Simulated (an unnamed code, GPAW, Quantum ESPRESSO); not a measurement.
# Bands by layer and vacuum level of the (100) face of fcc Ca (4-atom slab), part 4 of 6

Aim: the bands that angle-resolved photoemission would see on the (100) face of fcc Ca (4-atom slab), and the vacuum level.

unnamed code, Quantum ESPRESSO 7.5 and GPAW 26.7.0; DFT, PBE, plane-wave PAW, default files, scalar-relativistic (the session's first sound run).

So far, work function, upper face (eV): step 3 (relaxing the atoms, PBE) 2.76; step 4 (layer-resolved bands, DOS and potential, PBE) 2.75; step 6 (Quantum ESPRESSO: planar potential) 2.75.

## Step 7: Projected DOS and spectra

Level of this step: DFT, PBE, plane waves, ultrasoft GBRV pseudopotentials, scalar-relativistic (Quantum ESPRESSO).

projwfc.x splits the states by atom and shell, which the spectra need, since each shell has its own cross section.

The input, projwfc.in:

```
&projwfc
  prefix = 'pes'
  outdir = './tmp'
  filpdos = 'pes'
  ngauss = 0
  degauss = 0.01102
  DeltaE = 0.05
  Emin = -29.19
  Emax = 12.81
/
```

Started as:

```bash
OMP_NUM_THREADS=1 mpirun -n 4 projwfc.x -in projwfc.in > projwfc.out
```

Log:

```text
[banner, memory and clock lines left out]
Program PROJWFC v.7.5 starts

          URL

     ./tmp/pes.save/

     IMPORTANT: XC functional enforced from input :
     Exchange-correlation= PBE
                           (   1   4   3   4   0   0   0)
     Any further DFT definition will be discarded
     Please, verify this is what you really want

     negative rho (up, down):  1.614E-05 0.000E+00

     Gaussian broadening (read from input): ngauss,degauss=   0    0.011020

     Calling projwave ....
     one sub-group per band group will be used

     linear algebra parallelized on   4 procs

  Problem Sizes
  natomwfc =           40
  nx       =           20
  nbnd     =           31
  nkstot   =           36
  npwx     =         2802
  nkb      =           72

     Atomic states used for projection
     (read from pseudopotential files):

     state #   1: atom   1 (Ca ), wfc  1 (l=0 m= 1)
     state #   2: atom   1 (Ca ), wfc  2 (l=1 m= 1)
     state #   3: atom   1 (Ca ), wfc  2 (l=1 m= 2)
     state #   4: atom   1 (Ca ), wfc  2 (l=1 m= 3)
     state #   5: atom   1 (Ca ), wfc  3 (l=0 m= 1)
     state #   6: atom   1 (Ca ), wfc  4 (l=2 m= 1)
     state #   7: atom   1 (Ca ), wfc  4 (l=2 m= 2)
     state #   8: atom   1 (Ca ), wfc  4 (l=2 m= 3)
     state #   9: atom   1 (Ca ), wfc  4 (l=2 m= 4)
     state #  10: atom   1 (Ca ), wfc  4 (l=2 m= 5)
     state #  11: atom   2 (Ca ), wfc  1 (l=0 m= 1)
     state #  12: atom   2 (Ca ), wfc  2 (l=1 m= 1)
     state #  13: atom   2 (Ca ), wfc  2 (l=1 m= 2)
     state #  14: atom   2 (Ca ), wfc  2 (l=1 m= 3)
     state #  15: atom   2 (Ca ), wfc  3 (l=0 m= 1)
     state #  16: atom   2 (Ca ), wfc  4 (l=2 m= 1)
[...]
state #  33: atom   4 (Ca ), wfc  2 (l=1 m= 2)
     state #  34: atom   4 (Ca ), wfc  2 (l=1 m= 3)
     state #  35: atom   4 (Ca ), wfc  3 (l=0 m= 1)
     state #  36: atom   4 (Ca ), wfc  4 (l=2 m= 1)
     state #  37: atom   4 (Ca ), wfc  4 (l=2 m= 2)
     state #  38: atom   4 (Ca ), wfc  4 (l=2 m= 3)
     state #  39: atom   4 (Ca ), wfc  4 (l=2 m= 4)
     state #  40: atom   4 (Ca ), wfc  4 (l=2 m= 5)

 k =   0.0000000000  0.0000000000  0.0000000000
==== e(   1) =   -41.81570 eV ====
     psi = 0.494*[#   1]+0.494*[#  31]+0.002*[#   5]+0.002*[#  15]+0.002*[#  25]
          +0.002*[#  35]+0.001*[#   6]+0.001*[#  36]
    |psi|^2 = 1.000
==== e(   2) =   -41.81570 eV ====
     psi = 0.493*[#   1]+0.493*[#  31]+0.004*[#  15]+0.004*[#  25]+0.002*[#   5]
          +0.002*[#  35]+0.001*[#   6]+0.001*[#  36]
    |psi|^2 = 1.000
==== e(   3) =   -41.19572 eV ====
     psi = 0.490*[#  11]+0.490*[#  21]+0.007*[#  15]+0.007*[#  25]+0.002*[#   5]
          +0.002*[#  35]
    |psi|^2 = 1.000
==== e(   4) =   -41.18801 eV ====
     psi = 0.493*[#  11]+0.493*[#  21]+0.004*[#   5]+0.004*[#  35]+0.003*[#  16]
          +0.003*[#  26]
    |psi|^2 = 1.000
==== e(   5) =   -22.83634 eV ====
     psi = 0.497*[#   2]+0.497*[#  32]+0.002*[#  12]+0.002*[#  22]+0.001*[#  15]
          +0.001*[#  25]
    |psi|^2 = 1.000
==== e(   6) =   -22.83627 eV ====
     psi = 0.497*[#   2]+0.497*[#  32]+0.002*[#  15]+0.002*[#  25]+0.001*[#  12]
          +0.001*[#  22]
    |psi|^2 = 1.000
==== e(   7) =   -22.73086 eV ====
     psi = 0.250*[#   3]+0.250*[#   4]+0.250*[#  33]+0.250*[#  34]
    |psi|^2 = 1.000
==== e(   8) =   -22.73086 eV ====
     psi = 0.250*[#   3]+0.250*[#   4]+0.250*[#  33]+0.250*[#  34]
    |psi|^2 = 1.000
==== e(   9) =   -22.73085 eV ====
     psi = 0.250*[#   3]+0.250*[#   4]+0.250*[#  33]+0.250*[#  34]
    |psi|^2 = 1.000
==== e(  10) =   -22.73085 eV ====
     psi = 0.250*[#   3]+0.250*[#   4]+0.250*[#  33]+0.250*[#  34]
    |psi|^2 = 1.000
==== e(  11) =   -22.21025 eV ====
     psi = 0.496*[#  12]+0.496*[#  22]+0.001*[#   2]+0.001*[#   5]+0.001*[#  32]
          +0.001*[#  35]+0.001*[#  15]+0.001*[#  25]
    |psi|^2 = 1.000
==== e(  12) =   -22.15305 eV ====
     psi = 0.250*[#  13]+0.250*[#  14]+0.250*[#  23]+0.250*[#  24]
    |psi|^2 = 1.000
==== e(  13) =   -22.15305 eV ====
     psi = 0.250*[#  13]+0.250*[#  14]+0.250*[#  23]+0.250*[#  24]
    |psi|^2 = 1.000
==== e(  14) =   -22.15258 eV ====
     psi = 0.496*[#  12]+0.496*[#  22]+0.001*[#   2]+0.001*[#  32]+0.001*[#   5]
          +0.001*[#  15]+0.001*[#  25]+0.001*[#  35]
    |psi|^2 = 1.000
==== e(  15) =   -22.13051 eV ====
     psi = 0.250*[#  13]+0.250*[#  14]+0.250*[#  23]+0.250*[#  24]
    |psi|^2 = 1.000
==== e(  16) =   -22.13051 eV ====
     psi = 0.250*[#  13]+0.250*[#  14]+0.250*[#  23]+0.250*[#  24]
    |psi|^2 = 1.000
[...]
psi = 0.343*[#  15]+0.343*[#  25]+0.142*[#   5]+0.142*[#  35]+0.009*[#  11]
          +0.009*[#  21]+0.004*[#   1]+0.004*[#  31]
[...]
psi = 0.335*[#   5]+0.335*[#  35]+0.141*[#  15]+0.141*[#  25]+0.009*[#   6]
          +0.009*[#  36]+0.005*[#   1]+0.005*[#  31]+0.004*[#  16]+0.004*[#  26]
          +0.002*[#  12]+0.002*[#  22]+0.002*[#  11]+0.002*[#  21]
[...]
psi = 0.302*[#   5]+0.302*[#  35]+0.124*[#  15]+0.124*[#  25]+0.044*[#   6]
          +0.044*[#  36]+0.020*[#  16]+0.020*[#  26]+0.003*[#  12]+0.003*[#  22]

[...]
psi = 0.185*[#  15]+0.185*[#  25]+0.159*[#  16]+0.159*[#  26]+0.090*[#   5]
          +0.090*[#  35]+0.036*[#   6]+0.036*[#  36]+0.001*[#   2]+0.001*[#  32]

[...]
psi = 0.128*[#   6]+0.128*[#  36]+0.019*[#   5]+0.019*[#  35]+0.004*[#  16]
          +0.004*[#  26]+0.003*[#  15]+0.003*[#  25]
[...]
psi = 0.255*[#  19]+0.255*[#  29]+0.240*[#   9]+0.240*[#  39]
[...]
psi = 0.217*[#   6]+0.217*[#  36]+0.086*[#  16]+0.086*[#  26]+0.050*[#  15]
          +0.050*[#  25]+0.043*[#   5]+0.043*[#  35]+0.003*[#  11]+0.003*[#  21]
          +0.001*[#   1]+0.001*[#  31]
[...]
psi = 0.399*[#   9]+0.399*[#  39]+0.096*[#  19]+0.096*[#  29]
[...]
psi = 0.256*[#   9]+0.256*[#  39]+0.238*[#  19]+0.238*[#  29]
[...]
psi = 0.221*[#   6]+0.221*[#  36]+0.070*[#  16]+0.070*[#  26]+0.023*[#   5]
          +0.023*[#  35]+0.011*[#  15]+0.011*[#  25]
[...]
psi = 0.398*[#  19]+0.398*[#  29]+0.098*[#   9]+0.098*[#  39]
[...]
psi = 0.125*[#  17]+0.125*[#  18]+0.125*[#  27]+0.125*[#  28]+0.123*[#   7]
          +0.123*[#   8]+0.123*[#  37]+0.123*[#  38]
[...]
+0.123*[#   8]+0.123*[#  37]+0.123*[#  38]
[...]
+0.052*[#  18]+0.052*[#  27]+0.052*[#  28]
[...]
+0.051*[#  18]+0.051*[#  27]+0.051*[#  28]+0.005*[#  16]+0.005*[#  26]
          +0.004*[#   6]+0.004*[#  36]
[...]
+0.001*[#   1]+0.001*[#  31]
[...]
+0.007*[#  15]+0.007*[#  25]
[...]
+0.023*[#  10]+0.023*[#  40]
[...]
k =   0.0000000000  0.2857142857  0.0000000000
[...]
psi = 0.497*[#   2]+0.497*[#  32]
[...]
psi = 0.497*[#   2]+0.497*[#  32]
[...]
+0.001*[#  16]+0.001*[#  26]+0.001*[#  12]+0.001*[#  22]
[...]
+0.002*[#  12]+0.002*[#  22]
[...]
+0.001*[#   1]+0.001*[#  31]
[...]
+0.016*[#   5]+0.016*[#  35]+0.006*[#   9]+0.006*[#  39]
[...]
+0.001*[#  11]+0.001*[#  21]
[...]
+0.048*[#  10]+0.048*[#  40]
[...]
+0.011*[#  20]+0.011*[#  30]
[...]
k =   0.0000000000  0.3571428571  0.0000000000
[...]
+0.001*[#  25]+0.001*[#   5]
[...]
psi = 0.498*[#   2]+0.498*[#  32]
[...]
psi = 0.497*[#   2]+0.497*[#  32]
[...]
+0.001*[#   1]+0.001*[#  31]+0.001*[#  11]+0.001*[#  21]
[...]
+0.002*[#  37]+0.002*[#  38]+0.001*[#  11]+0.001*[#  21]
[...]
k =   0.0000000000  0.4285714286  0.0000000000
[...]
psi = 0.498*[#   2]+0.498*[#  32]
[...]
psi = 0.498*[#   2]+0.498*[#  32]
[...]
k =   0.0000000000 -0.5000000000  0.0000000000
[...]
psi = 0.498*[#   2]+0.498*[#  32]
[...]
psi = 0.498*[#   2]+0.498*[#  32]
[...]
+0.001*[#  13]+0.001*[#  14]+0.001*[#  23]+0.001*[#  24]
[...]
+0.001*[#  13]+0.001*[#  14]+0.001*[#  23]+0.001*[#  24]
[...]
k =   0.0714285714  0.0714285714  0.0000000000
[...]
+0.003*[#  27]+0.003*[#  28]+0.003*[#  12]+0.003*[#  22]
[...]
+0.005*[#  37]+0.005*[#  38]+0.001*[#   2]+0.001*[#  32]
[...]
k =   0.0714285714  0.1428571429  0.0000000000
[...]
k =   0.0714285714  0.2142857143  0.0000000000
[...]
psi = 0.497*[#   2]+0.497*[#  32]
[...]
k =   0.0714285714  0.2857142857  0.0000000000
[...]
psi = 0.497*[#   2]+0.497*[#  32]
[...]
psi = 0.497*[#   2]+0.497*[#  32]
[...]
+0.003*[#   9]+0.003*[#  39]+0.002*[#  10]+0.002*[#  40]
[...]
+0.002*[#  25]+0.002*[#  30]+0.001*[#   5]+0.001*[#  35]
[...]
+0.016*[#   5]+0.016*[#  35]+0.005*[#   9]+0.005*[#  39]
[...]
+0.005*[#  20]+0.005*[#  29]+0.005*[#  30]
[...]
k =   0.0714285714  0.3571428571  0.0000000000
[...]
psi = 0.498*[#   2]+0.498*[#  32]
[...]
psi = 0.498*[#   2]+0.498*[#  32]
[...]
+0.126*[#  24]+0.002*[#  15]+0.002*[#  25]
[...]
+0.121*[#  24]+0.001*[#   2]+0.001*[#  32]
[...]
[... cut ...]
 39]+0.005*[#   7]
[...]
+0.006*[#  17]+0.006*[#  18]+0.006*[#  27]+0.006*[#  28]
[...]
+0.012*[#  16]+0.012*[#  26]+0.007*[#  15]+0.007*[#  25]
[...]
k =   0.2142857143  0.4285714286  0.0000000000
[...]
psi = 0.498*[#   2]+0.498*[#  32]
[...]
psi = 0.498*[#   2]+0.498*[#  32]
[...]
psi = 0.248*[#   3]+0.248*[#   4]+0.248*[#  33]+0.248*[#  34]
[...]
psi = 0.248*[#   3]+0.248*[#   4]+0.248*[#  33]+0.248*[#  34]
[...]
psi = 0.249*[#   3]+0.249*[#   4]+0.249*[#  33]+0.249*[#  34]
[...]
psi = 0.249*[#   3]+0.249*[#   4]+0.249*[#  33]+0.249*[#  34]
[...]
+0.124*[#  22]+0.002*[#  15]+0.002*[#  25]
[...]
+0.001*[#  13]+0.001*[#  14]+0.001*[#  23]+0.001*[#  24]
[...]
+0.001*[#  13]+0.001*[#  14]+0.001*[#  23]+0.001*[#  24]
[...]
+0.014*[#  38]+0.003*[#  10]+0.003*[#  40]
[...]
+0.011*[#  29]+0.002*[#   6]+0.002*[#  36]
[...]
+0.003*[#  19]+0.003*[#  29]
[...]
+0.005*[#   5]+0.005*[#  35]
[...]
+0.001*[#  10]+0.001*[#  40]+0.001*[#  15]+0.001*[#  25]
[...]
k =   0.2142857143  0.5000000000  0.0000000000
[...]
+0.002*[#  29]
[...]
+0.002*[#  29]
[...]
psi = 0.498*[#   2]+0.498*[#  32]
[...]
psi = 0.498*[#   2]+0.498*[#  32]
[...]
psi = 0.248*[#   3]+0.248*[#   4]+0.248*[#  33]+0.248*[#  34]
[...]
psi = 0.248*[#   3]+0.248*[#   4]+0.248*[#  33]+0.248*[#  34]
[...]
psi = 0.249*[#   3]+0.249*[#   4]+0.249*[#  33]+0.249*[#  34]
[...]
psi = 0.249*[#   3]+0.249*[#   4]+0.249*[#  33]+0.249*[#  34]
[...]
+0.087*[#  22]
[...]
+0.087*[#  22]
[...]
+0.084*[#  24]
[...]
+0.084*[#  24]
[...]
+0.081*[#  22]
[...]
+0.081*[#  22]
[...]
+0.001*[#  24]+0.001*[#  27]+0.001*[#  28]
    |psi|^2 = 0.922
==== e(  18) =    -0.23448 eV ====
     psi = 0.201*[#  15]+0.201*[#  25]+0.063*[#   5]+0.063*[#  35]+0.049*[#  20]
[...]
+0.001*[#  24]+0.001*[#  27]+0.001*[#  28]
    |psi|^2 = 0.922
==== e(  19) =     0.20139 eV ====
     psi = 0.144*[#   5]+0.144*[#  35]+0.052*[#   9]+0.052*[#  39]+0.046*[#  17]
[...]
+0.007*[#   6]+0.007*[#  36]
    |psi|^2 = 0.872
==== e(  20) =     0.20139 eV ====
     psi = 0.144*[#   5]+0.144*[#  35]+0.052*[#   9]+0.052*[#  39]+0.046*[#  17]
[...]
+0.007*[#   6]+0.007*[#  36]
    |psi|^2 = 0.872
==== e(  21) =     0.98439 eV ====
     psi = 0.103*[#  10]+0.103*[#  40]+0.085*[#  17]+0.085*[#  18]+0.085*[#  27]
[...]
+0.004*[#  37]+0.004*[#  38]
    |psi|^2 = 0.721
==== e(  22) =     0.98439 eV ====
     psi = 0.103*[#  10]+0.103*[#  40]+0.085*[#  17]+0.085*[#  18]+0.085*[#  27]
[...]
+0.010*[#   5]+0.010*[#  35]+0.007*[#   6]+0.007*[#  19]+0.007*[#  29]
          +0.007*[#  36]+0.004*[#  16]+0.004*[#  26]+0.004*[#   7]+0.004*[#   8]
          +0.004*[#  37]+0.004*[#  38]
    |psi|^2 = 0.721
==== e(  23) =     1.49306 eV ====
     psi = 0.139*[#   7]+0.139*[#   8]+0.139*[#  37]+0.139*[#  38]+0.051*[#  10]
          +0.051*[#  40]+0.030*[#  16]+0.030*[#  26]+0.025*[#  17]+0.025*[#  18]
          +0.025*[#  27]+0.025*[#  28]+0.022*[#  20]+0.022*[#  30]+0.015*[#  19]
          +0.015*[#  29]+0.013*[#   9]+0.013*[#  39]+0.009*[#   6]+0.009*[#  36]
          +0.005*[#   5]+0.005*[#  35]
    |psi|^2 = 0.949
==== e(  24) =     1.49306 eV ====
     psi = 0.139*[#   7]+0.139*[#   8]+0.139*[#  37]+0.139*[#  38]+0.051*[#  10]
          +0.051*[#  40]+0.030*[#  16]+0.030*[#  26]+0.025*[#  17]+0.025*[#  18]
          +0.025*[#  27]+0.025*[#  28]+0.022*[#  20]+0.022*[#  30]+0.015*[#  19]
          +0.015*[#  29]+0.013*[#   9]+0.013*[#  39]+0.008*[#   6]+0.008*[#  36]
          +0.005*[#   5]+0.005*[#  35]
    |psi|^2 = 0.949
==== e(  25) =     2.11634 eV ====
     psi = 0.094*[#  20]+0.094*[#  30]+0.075*[#   9]+0.075*[#  39]+0.057*[#  17]
          +0.057*[#  18]+0.057*[#  27]+0.057
```

Numbers from this step:

* share of occupied states in no projected shell: 0.02 of the occupied states in the window
* DOS at the Fermi level: 5.354 states/eV/cell

Simulated valence spectra by photon energy, shown to 13 eV, since a deeper line would dwarf them at some energies; the 100 % can be that line's tail at the edge; this run's widths, added to any smearing of the DOS itself: Gaussian 0.6 eV, Lorentzian 0.05 eV plus 0.03 an eV of depth. Table of intensity by binding energy, zero at the Fermi level; values in % of the maximum within 13 eV:

| binding energy (eV) | 21.2 eV | 40.8 eV | 1486.7 eV | 5950 eV | 9251.7 eV |
| --- | --- | --- | --- | --- | --- |
| -1 | 0.762 | 0.835 | 2.34 | 1.17 | 1.03 |
| 0 | 65.1 | 65.4 | 34.8 | 25.3 | 24.6 |
| 1 | 62.8 | 62.8 | 99.9 | 98.0 | 97.7 |
| 2 | 17.5 | 18.0 | 88.1 | 92.0 | 92.1 |
| 3 | 4.83 | 5.24 | 58.1 | 61.1 | 61.1 |
| 4 | 0.695 | 0.841 | 12.0 | 11.1 | 10.9 |
| 5 | 0.139 | 0.266 | 3.39 | 1.47 | 1.22 |
| 6 | 0.0796 | 0.219 | 3.28 | 1.10 | 0.809 |
| 7 | 0.0529 | 0.210 | 3.51 | 1.04 | 0.713 |
| 8 | 0.0380 | 0.215 | 3.88 | 1.08 | 0.708 |
| 9 | 0.0287 | 0.232 | 4.39 | 1.17 | 0.749 |
| 10 | 0.0225 | 0.257 | 5.04 | 1.31 | 0.824 |
| 11 | 0.0181 | 0.292 | 5.86 | 1.50 | 0.933 |
| 12 | - | 0.339 | 6.93 | 1.76 | 1.08 |

Spectra as before, but with a recipe of its own (widths, and in some runs the light), which changes peak heights and what is resolved: Gaussian 0.6 eV, Lorentzian 0.05 eV plus 0.03 times the binding energy, linear light, analyser at 0°, emission 0° from the normal, Fermi edge at 20 K; some photon energies differ too.

[end of part 4 of 6]

[Logs are printed without paths, hosts, clocks, repeated set-up lines and the standing remarks that a program may print on its own settings, such as how far it seeks lower states.]

[Hosts, paths, dates, database ids (printed as entryN), source tags and the programs' standing remarks are cut or masked in the printed files.]

[Maps of the electrostatic potential energy from the unnamed code leave out the sawtooth potential of an applied field or a dipole correction, so their vacuum need not be flat; work functions include it.]
